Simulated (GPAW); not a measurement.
**LiCNO (R3m): changed settings of a GW run in GPAW**

What do changed inputs do to GW on LiCNO (R3m)?

Calculated with GPAW 26.7.0; LDA and many-body steps on it, plane waves.

Report form: the programs' logs are mostly left out.

### Step 1. The starting structure

The structure is trigonal, space group R3m (No. 160). Conventional cell: a = 3.288 Å, b = 3.288 Å, c = 14.286 Å, α = 90.00°, β = 90.00°, γ = 120.00°. Li has 3 N at 2.18 Å and 3 O at 2.28 Å nearest. Nearest to C lie 1 N at 1.19 Å and 1 O at 1.23 Å. Nearest to N lie 1 C at 1.19 Å and 3 Li at 2.18 Å. Nearest to O lie 1 C at 1.23 Å and 3 Li at 2.28 Å. Farther neighbours and most contacts between anions are not listed.

Coordinates:

```xyz
4
Lattice="1.6440 0.9492 4.7621 -1.6440 0.9492 4.7621 0.0000 -1.8983 4.7621" Properties=species:S:1:pos:R:3 pbc="T T T"
Li    0.0000    0.0000    0.0751
C     0.0000    0.0000    7.1068
N     0.0000    0.0000    5.9139
O     0.0000    0.0000    8.3336
```

The cell and positions are those that the Materials Project relaxed with its own functionals (PBE, PBE+U or r2SCAN), kept fixed.

### Step 2. Base

This step: GPAW 26.7.0; G0W0 on LDA, plane waves, PAW.

Now the one-shot GW correction: screening in the RPA, then the self-energy of the levels asked for.

The input, run.py:

```python
import json
import numpy as np
from gpaw.mpi import world
from gpaw.response.g0w0 import G0W0

gw = G0W0('full.gpw',
    filename='gw',
    kpts=[0, 12],
    bands=(6, 10),
    ecut=48,
    nbands=33,
    integrate_gamma='WS',
    ppa=True)
gw.calculate()
res = {mode: {k: v for k, v in r.items() if k != 'sigma_eskwn'}
       for mode, r in gw.all_results.items()}

if world.rank == 0:
    with open('result.json', 'w') as f:
        json.dump(res, f, default=lambda x: x.tolist())
```

Started as:

```console
mpirun -n 4 gpaw python run.py
```

It took 22 s on 4 MPI ranks of Arm Neoverse V1, shared host; peak memory 1.5 GiB; 88 s of CPU time.

Numbers from this step:

- G0W0 gap on the points computed: 7.227 eV
- least direct G0W0 gap on the computed points: 7.423 eV
- Z at the valence top: 0.8280
- Z at the conduction bottom: 0.8730
- starting gap on the mesh: 4.486 eV
- k of the valence top: 0.5, 0.5, 0.5
- k of the conduction bottom: 0, 0, 0

The gap on the mesh goes from 4.49 eV to 7.23 eV, a correction of +2.74 eV.

### Step 3. Treatment of q = 0

run.py: that of step 2 with these lines changed.

```diff
@@ -9,5 +9,5 @@
     bands=(6, 10),
-    ecut=48,
-    nbands=33,
-    integrate_gamma='WS',
+    ecut=64,
+    nbands=51,
+    integrate_gamma='1BZ',
     ppa=True)
```

Started as:

```console
mpirun -n 4 gpaw python run.py
```

The job ended after 4.9 min (4 MPI ranks; peak memory 1.4 GiB).

This step gave:

| Quantity | Value |
| --- | --- |
| G0W0 gap on the points computed | 7.250 eV |
| least direct G0W0 gap on the computed points | 7.443 eV |
| Z at the valence top | 0.8233 |
| Z at the conduction bottom | 0.8716 |
| starting gap on the mesh | 4.486 eV |
| k of the valence top | 0.5, 0.5, 0.5 |
| k of the conduction bottom | 0, 0, 0 |

Against G0W0 in GPAW (4×4×4 mesh, 33 bands, screening to 48 eV, Godby-Needs plasmon pole), the gap moves by +0.022 eV.

### Step 4. Correction for sheets without truncation

run.py: that of step 3 with these lines changed.

```diff
@@ -11,4 +11,5 @@
     nbands=51,
-    integrate_gamma='1BZ',
-    ppa=True)
+    integrate_gamma='sphere',
+    ppa=True,
+    q0_correction=True)
 gw.calculate()
```

Started as:

```console
mpirun -n 4 gpaw python run.py
```

Elapsed: 12 s, on 4 MPI ranks; peak memory 0.68 GiB.

The run stopped with an error after 12 s.

The fault put into this input: correction for sheets without truncation.

### Step 5. Side by side

Times are wall times on 4 MPI ranks of Arm Neoverse V1, shared host, good to a factor of about two.

| run | mesh | bands | screening cutoff (eV) | DFT gap (eV) | gap on the mesh (eV) | direct (eV) | time |
| --- | --- | --- | --- | --- | --- | --- | --- |
| base | 4×4×4 | 33 | 48 | 4.486 | 7.227 | 7.423 | 22 s |
| treatment of q = 0 | 4×4×4 | 51 | 64 | 4.486 | 7.250 | 7.443 | 4.9 min |

### Step 6. Outcome

| Item | Value |
| --- | --- |
| base | 7.227 eV |
| treatment of q = 0 | 7.250 eV |
| known limits | not at the basis limit |

**Reading.** Treatment of q = 0: +0.022 eV against base (keys changed: ecut_chi, nbands and integrate_gamma; the shift is their joint effect). Bands and cutoff are finite, so the gap is not at the basis limit. The miss can reach some tenths of an eV and take either sign; the mesh is an error of its own. These stock PAW sets were not made for GW. In the G0W0 runs levels were corrected at 2 k points alone, so a gap called «on the mesh» is the least over those, and an edge elsewhere would be missed.

[Paths, hosts, dates, memory and timing lines, banners, echoed tables and standing remarks are left out of the program output.]

[Logs are printed without paths, hosts, clocks, repeated set-up lines and the standing remarks that a program may print on its own settings, such as how far it seeks lower states.]

[Runs of the session that timed out or met a known fault of the program may be left out.]

[Hosts, paths, dates, database ids (printed as entryN), source tags and the programs' standing remarks are cut or masked in the printed files.]
